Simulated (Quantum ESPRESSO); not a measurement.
## Collinear magnetic orders of NaFeO2 with Quantum ESPRESSO: start 1: ferro +

Quantum ESPRESSO 7.5; PBEsol; plane waves with GBRV 1.5 PBEsol potentials, no spin-orbit coupling.

The signs are those of the starting moments on the seeded atoms, the atoms that are given a moment.

The input, pw.in:

```
&CONTROL
  calculation = 'scf'
  prefix = 'pwscf'
  outdir = './tmp'
  pseudo_dir = './pseudo'
  disk_io = 'nowf'
/
&SYSTEM
  ibrav = 0
  celldm(1) = 8
  nat = 4
  ntyp = 3
  ecutwfc = 40
  ecutrho = 280
  nbnd = 29
  occupations = 'smearing'
  smearing = 'fd'
  degauss = 0.00367493
  nspin = 2
  starting_magnetization(1) = 0
  starting_magnetization(2) = 0.25
  starting_magnetization(3) = 0
/
&ELECTRONS
  conv_thr = 8d-09
  electron_maxstep = 150
  mixing_beta = 0.3
/
ATOMIC_SPECIES
Na     22.9898 na_pbesol_v1.5.uspp.F.UPF
Fe     55.8450 fe_pbesol_v1.5.uspp.F.UPF
O      15.9990 o_pbesol_v1.2.uspp.F.UPF
CELL_PARAMETERS alat
   0.3564502976293    0.2057966752795    1.2606964659090
  -0.3564502976293    0.2057966752795    1.2606964659090
   0.0000000000000   -0.4115933505589    1.2606964659090
ATOMIC_POSITIONS crystal
Na      0.0000000000    0.0000000000    0.0000000000
Fe      0.5000000000    0.5000000000    0.5000000000
O       0.7651388400    0.7651388400    0.7651388400
O       0.2348611600    0.2348611600    0.2348611600
K_POINTS automatic
8 8 8 0 0 0
```

On the command line:

```
$ OMP_NUM_THREADS=1 mpirun -n 4 pw.x -nk 4 -in pw.in > pw.out
```

Q: Predict the spin moment in the atom's sphere.

The site moments add up to 4.50 μB, near the cell's 4.87 μB; the rest lies between the atoms. Symmetry leaves 3 kinds of site among the 4 atoms, and equivalent atoms carry values of equal size.

Spin density in the ac plane of the conventional cell at fractional y = 0.000, with atoms of Na and Fe and O within 0.2 Å of it.

Valence density in the ac plane of the conventional cell at fractional y = 0.000, with atoms of Na and Fe and O within 0.2 Å of it. It is the smooth field of the valence electrons, not physical close to the nuclei.

Spin moment in the atom's sphere by atom:

```tsv
atom	spin moment in the atom's sphere (μB)
Na1	0.01
Fe2	3.78
O3	0.36
O4	0.36
```

Read from the output:

```yaml
magnetization: 4.87 μB
absolute_magnetization: 4.874 μB
final_state: ferromagnetic
```

Ten even steps from '0' (0.0 e/Å³) to '9' (6.1 e/Å³), each cell a mean:
```
00000000000000
00000000000000
00000000000000
00000000000000
00000000000000
10000000000000
00000000000000
00000000000000
00000000000000
00000000000000
00000000000000
97300000000138
64200000000025
00000000000000
00000000000000
00000000000000
00000000000000
00000000000000
10000000000000
00000000000000
00000000000000
00000000000000
00000000000000
00000000000000
```
Columns run along a (3.0 Å), rows up along c (16.0 Å), edges of the conventional cell, whose origin can differ from the input's. Atoms in or near the plane, at fractional coordinates: Na at (0.00, 0.00), Fe at (0.00, 0.50), O at (0.00, 0.77), O at (0.00, 0.23).

Ten steps, logarithmic in the rise over the least value, from '_' (0 e/Å³) to '@' (19 e/Å³), each cell a mean:
```
%%##++::____________..--++%%
________..............______
______....::::::::::..______
..........::::::::::........
++==--::::..::::....::----==
####**==::....__....--==**##
++==--::..__________..::--==
______________..____________
______________..____________
________..............______
----::....::::::::::..::::--
@@@@##==::..........--++%%@@
@@%%**==::..........::==##%%
..........::::::::::........
__________..........________
____________......__________
......__________________....
**++==--....______..::--++**
####**==::..........--==**##
----::::..::::::::::::::::--
______....::::::::::....____
______....::::::::::..______
::....____..........____....
@@%%**--..__________..==##@@
```
Columns run along a (3.0 Å), rows up along c (16.0 Å), edges of the conventional cell, whose origin can differ from the input's. Atoms in or near the plane, at fractional coordinates: Na at (0.00, 0.00), Fe at (0.00, 0.50), O at (0.00, 0.77), O at (0.00, 0.23).

Wall times in the study that this comes from, which may hold more runs than are used here (NaFeO2, cutoff 544.2 eV), all on 4 MPI ranks of Intel Xeon 6975P-C (Granite Rapids), shared host:

| program | run | level | atoms | k-mesh | runs | wall time |
| --- | --- | --- | --- | --- | --- | --- |
| Quantum ESPRESSO's pw.x | SCF | PBEsol, spin-polarised | 4 | 8×8×8 | 1 | 38 s |
| Quantum ESPRESSO's pw.x | SCF | PBEsol, spin-polarised | 8 | 4×8×8 | 1 | 5 min |
| Quantum ESPRESSO's pw.x | SCF | PBEsol, spin-polarised | 8 | 8×4×8 | 2 | 5.7 to 6.3 min each |
| Quantum ESPRESSO's pw.x | SCF | PBEsol | 4 | 8×8×8 | 1 | 15 s |
| Quantum ESPRESSO's projwfc.x | projections | PBEsol, spin-polarised | 8 | 8×4×8 | 1 | 4.5 s |

Each time is that of one step. Some steps read the files of earlier runs, which need not all be listed here.

[Logs and program files are shortened in this print: banners, set-up blocks, solver, clock and traceback lines can be left out without a mark of their own.]

[Logs are printed without paths, hosts, clocks, repeated set-up lines and the standing remarks that a program may print on its own settings, such as how far it seeks lower states.]

[Hosts, paths, dates, database ids (printed as entryN), source tags and the programs' standing remarks are cut or masked in the printed files.]

[Where a cell is said to come from a database of computed structures, the database is the Materials Project.]
